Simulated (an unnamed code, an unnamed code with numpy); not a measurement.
# GaP under uniaxial strain along [110], part 3 of 3

How do the gap, the valleys and the masses of GaP change under stress along [110]? The cell was relaxed beforehand at this level; its volume lies 0.1 % over that of the starting entry.

unnamed code; DFT r2SCAN, spin-orbit coupling, plane waves, PAW; PAW set soft_1.

So far, gap (eV): step 4 (band edges, strain +0 %) 1.82; step 8 (strain 0.005) 1.78; step 10 (strain -0.01) 1.74; step 12 (strain 0.01) 1.73; step 14 (strain -0.015) 1.69.

## Step 16: Band edges, strain +1.5 %

input.yaml reads:

```yaml
crystal:
  lattice:
    - [0.0208840135, 2.7457508532, 2.7088979277]
    - [2.7457508532, 0.0208840135, 2.7088979277]
    - [2.7666348666, 2.7666348666, -1.0e-10]
  atoms:
    - { symbol: Ga, position: [-0.0009897412, -0.0009897412, 0.0009897412] }
    - { symbol: P, position: [0.7509897412, 0.7509897412, 0.7490102588] }
kpoints:
  mp_grid: { grid: [8, 8, 8] }
hamiltonian:
  xc: r2scan
  pseudopotentials: { kind: paw_fr, paw: { folder: soft_1 } }
scf:
  occupations: { method: gaussian, width: 0.01 }
  n_extra_bands: 16
output:
  eigenvalues: true
  eigenstates:
    kpoints:
      - [-7.3815e-05, 0.429423386, 0.429349571]
      - [-4.7225e-05, 0.432919384, 0.432872159]
      - [0.003422183, 0.429449976, 0.432872159]
      - [0.003375261, 0.432872462, 0.429349571]
      - [0.002417031, 0.431914232, 0.434331264]
      - [-0.002527057, 0.431876628, 0.429349571]
      - [0.002383852, 0.434334295, 0.431840417]
      - [-0.002493878, 0.429456565, 0.431840417]
      [... 310 more points cut here ...]
magnetization:
  noncollinear: true
  spin_orbit: true
checkpoint:
  read: start.run
  write: ck
  compress: false
  write_wavefunctions: false
  write_every: 100000
```

Run with:

```bash
> dft run input.yaml --threads 4 --pin off --max-ram 9216MiB --backend cpu --events-out ev --progress --plain --runs-dir out
```

Numbers of over 12 decimals in the logs are rounded to 6 here.

The log of the run:

```text
[...]
Crystal: 2 atoms, lattice volume = 40.843 Å³
Basis set: ecut = 500 eV, 1013 PW (Γ), exchange–correlation on 120×120×120 points (64 copies of the dense FFT grid, shifted against one another)
Bands: 34, of which v1, the nominal top of the filled ones, is band 18 counted from 1 (17 counted from 0)
Symmetry: 4 space group operations + 4 with time reversal
[...]
k-point 0: bands = [... 14 lower, 6.7960, 6.7960, 6.8400, 6.8400, 9.0473, 9.0473, 10.8170, 10.8170, ... 12 higher]
  k-point 1: bands = [... 14 lower, 6.5314, 6.5316, 6.5870, 6.5906, 9.6597, 9.6605, 11.2040, 11.2499, ... 12 higher]
  k-point 2: bands = [... 14 lower, 6.0856, 6.0859, 6.1525, 6.1567, 9.3534, 9.3534, 11.7919, 11.8000, ... 12 higher]
  k-point 94: bands = [... 14 lower, 3.8453, 3.8453, 4.0294, 4.0294, 8.5615, 8.5615, 8.8578, 8.8578, ... 12 higher]
[key lines of the parts left out:]
SCF converged after 3 iterations
Magnetization: |M| = 0.0000 μB,  M = (+0.0000, +0.0000, +0.0000) μB
Free energy (F): -4547.770958 eV
Fermi energy:    7.700739 eV
```

Run time: 81 s. Hardware: 4 threads of Intel Xeon at 2.50GHz (Skylake/Cascade Lake), shared host; peak memory 0.88 GiB; 4.8 min of CPU time.

Principal masses from central differences at 0.008 and 0.03 1/Å; none where several bands meet, where no mass tensor could be fitted or where the gap at the point is too small for a parabola; none for the valence maximum, since another band lies close below it and the curvature changes within a few kT or between the two step lengths. Band extrema:

| band | point | k1 | k2 | k3 | valleys in the zone | degeneracy | E - E_VBM (eV) | direct gap there (eV) | m1 (m_e) | m2 (m_e) | m3 (m_e) | DOS mass of one valley (m_e) | conductivity mass (m_e) | non-parabolicity (1/eV) |
| --- | --- | --- | --- | --- | --- | --- | --- | --- | --- | --- | --- | --- | --- | --- |
| conduction | Γ-X | -1.00e-4 | 0.4294 | 0.4293 | 4 | 2 | 1.833 | 4.538 | 0.226 | 0.228 | 1.06 | 0.379 | 0.307 | - |
| conduction | Γ-X | 0.431 | 0.431 | 0 | 2 | 2 | 1.684 | 4.411 | 0.177 | 0.332 | 1.21 | 0.414 | 0.316 | - |
| conduction | L | 0 | 0.5 | 0 | 2 | 2 | 1.859 | 3.039 | 0.132 | 0.146 | 1.73 | 0.322 | 0.2 | - |
| conduction | L | 0 | 0 | 0.5 | 2 | 2 | 2.027 | 3.166 | 0.138 | 0.143 | 1.78 | 0.327 | 0.202 | - |
| conduction | Γ | 0 | 0 | 0 | 1 | 2 | 2.207 | 2.207 | 0.116 | 0.129 | 0.144 | 0.129 | 0.129 | 0.74 |
| valence | Γ | 0 | 0 | 0 | 1 | 2 | 0 | 2.207 | - | - | - | - | - | - |

The gap is 1.684 eV, -135 meV against the first member of the series.

## Step 17: Cell, strain -2 %

The cell differs from the one that the last finished run ended in (c 3.913 → 3.778 Å, α 59.5 → 60.6°, β 59.5 → 60.6°; other edges change by under 0.2 %).

input.yaml, the sections that differ from step 16:

```yaml
crystal:
  lattice:
    - [-0.0278453513, 2.6990790156, 2.7482162496]
    - [2.6990790156, -0.0278453513, 2.7482162496]
    - [2.6712336643, 2.6712336643, 0.0]
  atoms:
    - { symbol: Ga, position: [0.0, 0.0, 0.0] }
    - { symbol: P, position: [0.75, 0.75, 0.75] }
scf:
  occupations: { method: gaussian, width: 0.02 }
output:
  forces: true
  stress: true
  eigenvalues: true
relax:
  adjacent_minimum: "off"
  f_tol: 0.001
  max_steps: 60
# kpoints, hamiltonian, magnetization: as in step 16
# checkpoint: removed
```

The log of the run:

```text
[...]
Crystal: 2 atoms, lattice volume = 40.037 Å³
Basis set: ecut = 500 eV, 987 PW (Γ), exchange–correlation on 120×120×120 points (64 copies of the dense FFT grid, shifted against one another)
Bands: 26, of which v1, the nominal top of the filled ones, is band 18 counted from 1 (17 counted from 0)
[...]
k-point 94: bands = [... 14 lower, 4.1383, 4.1383, 4.4050, 4.4050, 8.9034, 8.9034, 9.3344, 9.3344, ... 4 higher]
--- Relaxed structure (4 steps of the walk, 4 accepted, 0 SCFs on fresh bases) ---
  F+E_penalty+E_count = -4547.76726165 eV   max|allowed force component| = 6.226e-4 eV/Å
  atoms:
    - { symbol: Ga, position: [0.00139186, 0.00139186, -0.00139186] }
    - { symbol: P, position: [0.748608, 0.748608, 0.751392] }
[key lines of the parts left out:]
SCF converged after 2 iterations
Magnetization: |M| = 0.0000 μB,  M = (+0.0000, +0.0000, +0.0000) μB
Free energy (F): -4547.767262 eV
Fermi energy:    8.002627 eV
P = ⅓ Tr σ = 1.0395 GPa (10.395 kbar)
```

Elapsed: 1.9 min, on 4 threads; peak memory 0.77 GiB; 5.4 min of CPU time.

With a free strain of +0.04 % and +0.82 %, built into this cell, the stress on the free axes is gone.

## Step 18: Band edges, strain -2 %

input.yaml reads:

```yaml
crystal:
  lattice:
    - [-0.0278453513, 2.6990790156, 2.7482162496]
    - [2.6990790156, -0.0278453513, 2.7482162496]
    - [2.6712336643, 2.6712336643, 0.0]
  atoms:
    - { symbol: Ga, position: [0.0013918593, 0.0013918593, -0.0013918593] }
    - { symbol: P, position: [0.7486081407, 0.7486081407, 0.7513918593] }
kpoints:
  mp_grid: { grid: [8, 8, 8] }
hamiltonian:
  xc: r2scan
  pseudopotentials: { kind: paw_fr, paw: { folder: soft_1 } }
scf:
  occupations: { method: gaussian, width: 0.01 }
  n_extra_bands: 16
output:
  eigenvalues: true
  eigenstates:
    kpoints:
      - [0.000103669, 0.427669702, 0.427773372]
      - [6.8215e-05, 0.431106276, 0.431174492]
      - [0.003540243, 0.427634248, 0.431174492]
      - [0.003602807, 0.43116884, 0.427773372]
      - [0.002508624, 0.430074658, 0.432583282]
      - [-0.002351425, 0.430124797, 0.427773372]
      - [0.002552864, 0.432573991, 0.430178327]
      - [-0.002395664, 0.427625463, 0.430178327]
      [... 310 more points cut here ...]
magnetization:
  noncollinear: true
  spin_orbit: true
checkpoint:
  read: start.run
  write: ck
  compress: false
  write_wavefunctions: false
  write_every: 100000
```

The log of the run:

```text
[...]
Crystal: 2 atoms, lattice volume = 40.037 Å³
Basis set: ecut = 500 eV, 987 PW (Γ), exchange–correlation on 120×120×120 points (64 copies of the dense FFT grid, shifted against one another)
Bands: 34, of which v1, the nominal top of the filled ones, is band 18 counted from 1 (17 counted from 0)
Symmetry: 4 space group operations + 4 with time reversal
[...]
k-point 0: bands = [... 14 lower, 6.9907, 6.9907, 7.1582, 7.1582, 9.4626, 9.4626, 11.0264, 11.0264, ... 12 higher]
  k-point 1: bands = [... 14 lower, 6.7170, 6.7172, 6.7755, 6.7794, 9.8956, 9.8969, 11.4201, 11.4323, ... 12 higher]
  k-point 2: bands = [... 14 lower, 6.2408, 6.2412, 6.3100, 6.3145, 9.5174, 9.5175, 12.0069, 12.0132, ... 12 higher]
  k-point 94: bands = [... 14 lower, 4.1383, 4.1383, 4.4050, 4.4050, 8.9034, 8.9034, 9.3344, 9.3344, ... 12 higher]
[key lines of the parts left out:]
SCF converged after 3 iterations
Magnetization: |M| = 0.0000 μB,  M = (+0.0000, +0.0000, +0.0000) μB
Free energy (F): -4547.767262 eV
Fermi energy:    8.002694 eV
```

It took 74 s on 4 threads; peak memory 0.86 GiB; 4.4 min of CPU time.

Principal masses from central differences at 0.008 and 0.03 1/Å; none where several bands meet, where no mass tensor could be fitted or where the gap at the point is too small for a parabola. Band extrema:

| band | point | k1 | k2 | k3 | valleys in the zone | degeneracy | E - E_VBM (eV) | direct gap there (eV) | m1 (m_e) | m2 (m_e) | m3 (m_e) | DOS mass of one valley (m_e) | conductivity mass (m_e) | non-parabolicity (1/eV) |
| --- | --- | --- | --- | --- | --- | --- | --- | --- | --- | --- | --- | --- | --- | --- |
| conduction | Γ-X | 1.00e-4 | 0.4277 | 0.4278 | 4 | 2 | 1.638 | 4.545 | 0.224 | 0.227 | 1.01 | 0.372 | 0.304 | - |
| conduction | Γ-X | 0.4618 | 0.4618 | 0 | 2 | 2 | 1.742 | 4.47 | 0.15 | 0.547 | 3.83 | 0.679 | 0.342 | - |
| conduction | L | 0 | 0.5 | 0 | 2 | 2 | 2.039 | 3.183 | 0.131 | 0.155 | 1.78 | 0.33 | 0.205 | - |
| conduction | L | 0 | 0 | 0.5 | 2 | 2 | 1.836 | 3.154 | 0.136 | 0.143 | 1.75 | 0.324 | 0.201 | - |
| conduction | Γ | 0 | 0 | 0 | 1 | 2 | 2.304 | 2.304 | 0.117 | 0.136 | 0.164 | 0.138 | 0.136 | 0.76 |
| valence | Γ | 0 | 0 | 0 | 1 | 2 | 0 | 2.304 | 0.103 | 0.36 | 1.83 | 0.408 | 0.23 | 2.6 |

The gap is 1.638 eV, -181 meV against the first member of the series.

## Step 19: Cell, strain +2 %

The cell differs from the one that the last finished run ended in (c 3.778 → 3.932 Å, α 60.6 → 59.4°, β 60.6 → 59.4°; other edges change by under 0.2 %).

input.yaml, the sections that differ from step 18:

```yaml
crystal:
  lattice:
    - [0.0278453513, 2.7524182585, 2.7032810245]
    - [2.7524182585, 0.0278453513, 2.7032810245]
    - [2.7802636098, 2.7802636098, 0.0]
  atoms:
    - { symbol: Ga, position: [0.0, 0.0, 0.0] }
    - { symbol: P, position: [0.75, 0.75, 0.75] }
scf:
  occupations: { method: gaussian, width: 0.02 }
output:
  forces: true
  stress: true
  eigenvalues: true
relax:
  adjacent_minimum: "off"
  f_tol: 0.001
  max_steps: 60
# kpoints, hamiltonian, magnetization: as in step 18
# checkpoint: removed
```

The log of the run:

```text
[...]
Crystal: 2 atoms, lattice volume = 40.955 Å³
Basis set: ecut = 500 eV, 1013 PW (Γ), exchange–correlation on 120×120×120 points (64 copies of the dense FFT grid, shifted against one another)
Bands: 26, of which v1, the nominal top of the filled ones, is band 18 counted from 1 (17 counted from 0)
[...]
k-point 94: bands = [... 14 lower, 3.7728, 3.7728, 4.0144, 4.0144, 8.4727, 8.4727, 8.8370, 8.8370, ... 4 higher]
--- Relaxed structure (4 steps of the walk, 4 accepted, 0 SCFs on fresh bases) ---
  F+E_penalty+E_count = -4547.76782471 eV   max|allowed force component| = 5.182e-4 eV/Å
  atoms:
    - { symbol: Ga, position: [-0.00130906, -0.00130906, 0.00130906] }
    - { symbol: P, position: [0.751309, 0.751309, 0.748691] }
[key lines of the parts left out:]
SCF converged after 2 iterations
Magnetization: |M| = 0.0000 μB,  M = (+0.0000, +0.0000, +0.0000) μB
Free energy (F): -4547.767825 eV
Fermi energy:    7.645827 eV
P = ⅓ Tr σ = -0.9505 GPa (-9.505 kbar)
```

It took 2 min on 4 threads; peak memory 0.78 GiB.

With a free strain of -0.04 % and -0.82 %, built into this cell, the stress on the free axes is gone.

## Step 20: Band edges, strain +2 %

input.yaml reads:

```yaml
crystal:
  lattice:
    - [0.0278453513, 2.7524182585, 2.7032810245]
    - [2.7524182585, 0.0278453513, 2.7032810245]
    - [2.7802636098, 2.7802636098, 0.0]
  atoms:
    - { symbol: Ga, position: [-0.0013090572, -0.0013090572, 0.0013090572] }
    - { symbol: P, position: [0.7513090572, 0.7513090572, 0.7486909428] }
kpoints:
  mp_grid: { grid: [8, 8, 8] }
hamiltonian:
  xc: r2scan
  pseudopotentials: { kind: paw_fr, paw: { folder: soft_1 } }
scf:
  occupations: { method: gaussian, width: 0.01 }
  n_extra_bands: 16
output:
  eigenvalues: true
  eigenstates:
    kpoints:
      - [-9.7299e-05, 0.42975805, 0.429660751]
      - [-6.1845e-05, 0.433262538, 0.433200693]
      - [0.003407189, 0.429793504, 0.433200693]
      - [0.003344625, 0.433199974, 0.429660751]
      - [0.002405818, 0.432261167, 0.434666984]
      - [-0.002550277, 0.432211028, 0.429660751]
      - [0.002361579, 0.434669905, 0.432163868]
      - [-0.002506038, 0.429802289, 0.432163868]
      [... 310 more points cut here ...]
magnetization:
  noncollinear: true
  spin_orbit: true
checkpoint:
  read: start.run
  write: ck
  compress: false
  write_wavefunctions: false
  write_every: 100000
```

The log of the run:

```text
[...]
Crystal: 2 atoms, lattice volume = 40.955 Å³
Basis set: ecut = 500 eV, 1013 PW (Γ), exchange–correlation on 120×120×120 points (64 copies of the dense FFT grid, shifted against one another)
Bands: 34, of which v1, the nominal top of the filled ones, is band 18 counted from 1 (17 counted from 0)
Symmetry: 4 space group operations + 4 with time reversal
[...]
k-point 0: bands = [... 14 lower, 6.7695, 6.7695, 6.8189, 6.8189, 8.9799, 8.9799, 10.7709, 10.7709, ... 12 higher]
  k-point 1: bands = [... 14 lower, 6.5062, 6.5065, 6.5619, 6.5654, 9.6211, 9.6221, 11.1418, 11.1992, ... 12 higher]
  k-point 2: bands = [... 14 lower, 6.0624, 6.0628, 6.1343, 6.1383, 9.3313, 9.3313, 11.7490, 11.7600, ... 12 higher]
  k-point 94: bands = [... 14 lower, 3.7728, 3.7728, 4.0144, 4.0144, 8.4727, 8.4727, 8.8370, 8.8370, ... 12 higher]
[key lines of the parts left out:]
SCF converged after 3 iterations
Magnetization: |M| = 0.0000 μB,  M = (+0.0000, +0.0000, +0.0000) μB
Free energy (F): -4547.767825 eV
Fermi energy:    7.645823 eV
```

Elapsed: 82 s, on 4 threads; peak memory 0.88 GiB; 4.8 min of CPU time.

Principal masses from central differences at 0.008 and 0.03 1/Å; none where several bands meet, where no mass tensor could be fitted or where the gap at the point is too small for a parabola; none for the valence maximum, since another band lies close below it and the curvature changes within a few kT or between the two step lengths. Band extrema:

| band | point | k1 | k2 | k3 | valleys in the zone | degeneracy | E - E_VBM (eV) | direct gap there (eV) | m1 (m_e) | m2 (m_e) | m3 (m_e) | DOS mass of one valley (m_e) | conductivity mass (m_e) | non-parabolicity (1/eV) |
| --- | --- | --- | --- | --- | --- | --- | --- | --- | --- | --- | --- | --- | --- | --- |
| conduction | Γ-X | -1.00e-4 | 0.4298 | 0.4297 | 4 | 2 | 1.838 | 4.534 | 0.226 | 0.228 | 1.07 | 0.38 | 0.308 | - |
| conduction | Γ-X | 0.4369 | 0.4369 | 0 | 2 | 2 | 1.63 | 4.364 | 0.166 | 0.393 | 1.42 | 0.453 | 0.324 | - |
| conduction | L | 0 | 0.5 | 0 | 2 | 2 | 1.804 | 2.983 | 0.13 | 0.148 | 1.71 | 0.32 | 0.199 | - |
| conduction | L | 0 | 0 | 0.5 | 2 | 2 | 2.031 | 3.156 | 0.137 | 0.144 | 1.78 | 0.327 | 0.202 | - |
| conduction | Γ | 0 | 0 | 0 | 1 | 2 | 2.161 | 2.161 | 0.111 | 0.128 | 0.148 | 0.128 | 0.127 | 0.74 |
| valence | Γ | 0 | 0 | 0 | 1 | 2 | 0 | 2.161 | - | - | - | - | - | - |

The gap is 1.630 eV, -189 meV against the first member of the series.

## Step 21: The series

This step: DFT r2SCAN, spin-orbit coupling, plane waves, PAW; PAW set soft_1 (unnamed code with numpy post-processing).

Strain along 110 imposed, the two axes across it free; first free axis [1-10], second 001. Series, by row:

| imposed strain | strain of the first free axis | strain of the second free axis | pressure (GPa) | volume (Å³/atom) | gap (eV) | VBM | CBM | electron conductivity mass (m_e) | hole conductivity mass (m_e) | next valence level below the top (eV) | next conduction valley above the bottom (eV) |
| --- | --- | --- | --- | --- | --- | --- | --- | --- | --- | --- | --- |
| -0.02 | 4.30e-4 | 0.00824 | 1.04 | 20.02 | 1.638 | Γ | Γ-X (0,0.43,0.43) | 0.304 | 0.23 | 0.1675 | 0.1044 |
| -0.015 | 3.20e-4 | 0.00618 | 0.77 | 20.08 | 1.689 | Γ | Γ-X (0,0.43,0.43) | 0.305 | 0.229 | 0.1198 | 0.0915 |
| -0.01 | 2.20e-4 | 0.00412 | 0.51 | 20.14 | 1.737 | Γ | Γ-X (0,0.43,0.43) | 0.305 | 0.228 | 0.0749 | 0.0689 |
| -0.005 | 1.10e-4 | 0.00206 | 0.25 | 20.19 | 1.782 | Γ | Γ-X (0,0.43,0.43) | 0.306 | - | 0.0341 | 0.0382 |
| 0 | 0 | 0 | 0 | 20.25 | 1.819 | Γ | Γ-X (0,0.43,0.43) | 0.305 | 0.501 | - | 0.1976 |
| 0.005 | -1.10e-4 | -0.00206 | -0.25 | 20.31 | 1.779 | Γ | Γ-X (0.43,0.43,0) | 0.306 | - | 0.0233 | 0.0442 |
| 0.01 | -2.20e-4 | -0.00412 | -0.49 | 20.36 | 1.734 | Γ | Γ-X (0.43,0.43,0) | 0.313 | - | 0.0364 | 0.0939 |
| 0.015 | -3.20e-4 | -0.00618 | -0.72 | 20.42 | 1.684 | Γ | Γ-X (0.43,0.43,0) | 0.316 | - | 0.044 | 0.1487 |
| 0.02 | -4.30e-4 | -0.00824 | -0.95 | 20.48 | 1.63 | Γ | Γ-X (0.44,0.44,0) | 0.324 | - | 0.0494 | 0.1737 |

## Step 22: What came out

| Quantity | Value |
| --- | --- |
| strain -2 % | gap 1.638 eV, electron conductivity mass 0.304 mₑ |
| strain -1.5 % | gap 1.689 eV, electron conductivity mass 0.305 mₑ |
| strain -1 % | gap 1.737 eV, electron conductivity mass 0.305 mₑ |
| strain -0.5 % | gap 1.782 eV, electron conductivity mass 0.306 mₑ |
| strain +0 % | gap 1.819 eV, electron conductivity mass 0.305 mₑ |
| strain +0.5 % | gap 1.779 eV, electron conductivity mass 0.306 mₑ |
| strain +1 % | gap 1.734 eV, electron conductivity mass 0.313 mₑ |
| strain +1.5 % | gap 1.684 eV, electron conductivity mass 0.316 mₑ |
| strain +2 % | gap 1.630 eV, electron conductivity mass 0.324 mₑ |

Under compression the gap changes by -91 meV for each per cent of compression (line through 5 points, worst residual 5 meV). Under tension the gap changes by -95 meV for each per cent of tension (line through 5 points, worst residual 5 meV). At small strain [1-10] responds with -0.02 times the imposed strain, and [001] with -0.41 times. The strain splits the valence top: the next level lies 75 meV below it at -1 % and 36 meV below it at +1 %. The structure type is kept, and no dislocations or phase changes relieve the strain. Valleys keep the names that they have in the unstrained crystal. The electron mass in the table averages three directions; which valleys are lowest decides the masses in and across the plane. Masses in the series are curvatures where the edge is a single band and thermal averages where it is degenerate or crowded, so they are not all alike in kind. Semilocal functionals usually give gaps that are too small, and light masses that are too light along with them. Principal masses come from a fit over all directions and scatter against single directions by up to about 15 % where the bands are not parabolic. The PAW files were made for PBE, whichever functional acts on the valence electrons.

[Launcher and loader lines and one remark on files are left out of these logs.]

[Logs are printed without paths, hosts, clocks, repeated set-up lines and the standing remarks that a program may print on its own settings, such as how far it seeks lower states.]

[Hosts, paths, dates, database ids (printed as entryN), source tags and the programs' standing remarks are cut or masked in the printed files.]
